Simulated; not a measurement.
# EuGa4: which magnetic order is lowest, part 2 of 2

A self-consistent run ends on one state, which hangs on the start. Several orders of EuGa4 are therefore started and their energies compared.

Plane-wave spin-polarised DFT; first run at PBE with U = 6 eV on Eu f; each input names its own settings.

So far, largest site moment (μB): step 2 (order 1, typed as ferro +) 6.95; step 3 (start 2: antiferro q=(0,0,1/2) +−) 6.95.

The database entry behind the starting cell differs from later determinations by our own check (about 0.5 % long), so it need not match the best structure at ambient conditions.

## 4. Order 3, typed as antiferro q=(0,1/2,0) +−

Level of this step: PBE with U = 6 eV on Eu f; plane-wave spin-polarised DFT, collinear, default PAW files, self-consistent single point.

The cell is doubled to 10 atoms to hold this order.

This run holds the same structure in another cell (b 6.205 → 12.409 Å, c 12.409 → 6.205 Å).

The input, input.yaml:

```yaml
crystal:
  lattice:
    - [-2.21, 2.21, 5.36]
    - [4.42, -4.42, 10.72]
    - [2.21, 2.21, -5.36]
  atoms:
    - { symbol: Eu, position: [0.0, 0.0, 0.0], spin: 7.0 }
    - { symbol: Eu, position: [0.0, 0.5, 0.0], spin: -7.0 }
    - { symbol: Ga, position: [0.75, 0.125, 0.5] }
    - { symbol: Ga, position: [0.75, 0.625, 0.5] }
    - { symbol: Ga, position: [0.25, 0.375, 0.5] }
    - { symbol: Ga, position: [0.25, 0.875, 0.5] }
    - { symbol: Ga, position: [0.38, 0.19, 0.0] }
    - { symbol: Ga, position: [0.38, 0.69, 0.0] }
    - { symbol: Ga, position: [0.62, 0.31, 0.0] }
    - { symbol: Ga, position: [0.62, 0.81, 0.0] }
magnetization:
  spin_polarized: true
kpoints:
  mp_grid: { grid: [14, 7, 14] }
hamiltonian:
  xc: pbe
  hubbard: { sites: [{ species: Eu, l: f, u_eff: 6.0 }] }
scf:
  occupations: { method: fermi_dirac, width: 0.15 }
  lower_state_search: "off"
checkpoint:
  write: ground.run
  compress: false
  write_wavefunctions: false
  write_every: 100000
```

The run is started by

```
> dft run input.yaml --threads 4 --pin off --max-ram 8192MiB --backend cpu --events-out ev --progress --plain --runs-dir out
```

Numbers of over 12 decimals in the logs are rounded to 6 here.

What it wrote:

```text
Eu: projections on atomic orbitals take those of the free atom [Kr 4d10] 4f7 5s2 5p6 5d0 6s2, of charge +0.00 (hamiltonian.pseudopotentials.projection_atoms); the dataset's partial waves leave at most 1.0e-3 of an orbital's norm unspanned inside its sphere
[...]
Bands: 94, of which v1, the nominal top of the filled ones, is band 69 counted from 1 (68 counted from 0)
Initial density: handed on by an earlier stage of this run
Starting moments: Σ|m| = 14 μB on 2 of 10 sites; this step starts from the density that it was given
[key lines of the parts left out:]
SCF converged after 13 iterations
Magnetization: 0.0000 μB (69.0000 up, 69.0000 down)
Free energy (F): -47801.070040 eV
Fermi energy:    10.867913 eV
```

The job ended after 4.3 min (4 threads of Arm Neoverse V2, shared host; peak memory 7.8 GiB).

The run was cut off at the time limit after its SCF loop had closed; no result of it is taken.

## 5. Order 4, typed as antiferro q=(1/2,1/2,1/2) +−

A self-consistent run from these starting moments shows which magnetic state they lead to.

This order needs a doubled cell of 10 atoms.

This run holds the same structure in another cell (a 6.205 → 12.409 Å, b 6.205 → 10.720 Å, c 12.409 → 4.420 Å, α 138.3 → 90.0°, β 138.3 → 69.1°, γ 60.5 → 30.2°).

input.yaml, the sections that differ from step 4:

```yaml
crystal:
  lattice:
    - [-4.42, 4.42, 10.72]
    - [0.0, 0.0, 10.72]
    - [0.0, 4.42, 0.0]
  atoms:
    - { symbol: Eu, position: [0.0, 0.0, 0.0], spin: 7.0 }
    - { symbol: Eu, position: [0.5, 0.0, 0.0], spin: -7.0 }
    - { symbol: Ga, position: [0.0, 0.25, 0.5] }
    - { symbol: Ga, position: [0.5, 0.25, 0.5] }
    - { symbol: Ga, position: [0.5, 0.75, 0.5] }
    - { symbol: Ga, position: [0.0, 0.75, 0.5] }
    - { symbol: Ga, position: [0.0, 0.38, 0.0] }
    - { symbol: Ga, position: [0.5, 0.38, 0.0] }
    - { symbol: Ga, position: [0.0, 0.62, 0.0] }
    - { symbol: Ga, position: [0.5, 0.62, 0.0] }
kpoints:
  mp_grid: { grid: [7, 14, 14] }
# magnetization, hamiltonian, scf, checkpoint: as in step 4
```

What it wrote:

```text
[...]
k-point 1 ↑: bands = [... 65 lower, 9.4728, 10.2468, 10.8119, 10.9961, 11.2010, 11.6044, 11.7431, 12.0623, ... 21 higher]
  k-point 2 ↑: bands = [... 65 lower, 10.0344, 10.4905, 10.7116, 10.7345, 10.8155, 10.9889, 11.9561, 12.5225, ... 21 higher]
  k-point 143 ↓: bands = [... 65 lower, 9.3991, 9.5634, 10.3618, 10.5265, 11.0823, 11.1729, 11.3244, 11.3915, ... 21 higher]
Occupation matrices written to <dir>
[key lines of the parts left out:]
SCF converged after 15 iterations (13 of them on 92 bands)
Magnetization: 0.0000 μB (69.0000 up, 69.0000 down)
Free energy (F): -47801.076030 eV
Fermi energy:    10.867119 eV
```

The job ended after 1.9 min (4 threads; peak memory 4.1 GiB).

The run ends antiferromagnetic, with moments up to 6.96 μB, 0.638 meV an atom below the first run in free energy.

## 6. Energies of the orders

Lowest of the starts tried; no proof of the ground state. Ranking, by row:

```
                 typed order        final state  order kept  energy over the lowest (meV an atom)  energy (meV a magnetic atom)  largest moment (μB)  net moment (μB a cell)  atoms
antiferro q=(1/2,1/2,1/2) +-  antiferromagnetic         yes                                     0                             0                6.961                       0     10
                     ferro +      ferromagnetic         yes                                 0.638                          3.19                 6.95                   7.033      5
    antiferro q=(0,0,1/2) +-  antiferromagnetic         yes                                 0.675                         3.376                6.955                       0     10
```

## 7. Summary of results

- lowest state found: antiferromagnetic (typed antiferro q=(1/2,1/2,1/2) +−)
- largest site moment in that state: 6.96 μB
- net moment a cell in that state: 0 μB
- next state: ferromagnetic, 3.19 meV a magnetic atom higher

**Reading.** Of the runs that finished, the antiferromagnetic state from the start «antiferro q=(1/2,1/2,1/2) +−» lies lowest, with moments up to 6.96 μB, 3.2 meV a magnetic atom below the next, a ferromagnetic state. The moments on Eu change by no more than 1 % between the orders, so they keep their size. Not in the ranking, since the run did not finish: «antiferro q=(0,1/2,0) +−».

**Limits.** Only free energies at a smearing of 0.15 eV are compared; with states at the Fermi level the differences shift at zero width. Only 3 distinct collinear end states were compared; further patterns, canted and longer-period orders are not in the ranking. Computed site moments are spin alone, inside a sphere; measured ones hold the orbital part as well. The cell is a database entry; whether it is the phase that this substance takes at low temperature was not checked, so the results belong to this structure alone. The program's own search for lower states was off in the run that this rests on. The 4f shell is half filled, so it carries no orbital moment to first order.

Calculation against experiment:

```
        quantity  measured  PBE with U = 6 eV on Eu f
moment (Eu) (μB)       6.4              6.96 (+8.8 %)
```

Measured values from arxiv:1607.02239 (2016).

**Verdict.** The moment is off by +8.8 %. No cell relaxation is part of this session.

[Logs and program files are shortened in this print: banners, set-up blocks, solver, clock and traceback lines can be left out without a mark of their own.]

[Logs are printed without paths, hosts, clocks, repeated set-up lines and the standing remarks that a program may print on its own settings, such as how far it seeks lower states.]

[Hosts, paths, dates, database ids (printed as entryN), source tags and the programs' standing remarks are cut or masked in the printed files.]

[Where a cell is said to come from a database of computed structures, the database is the Materials Project.]
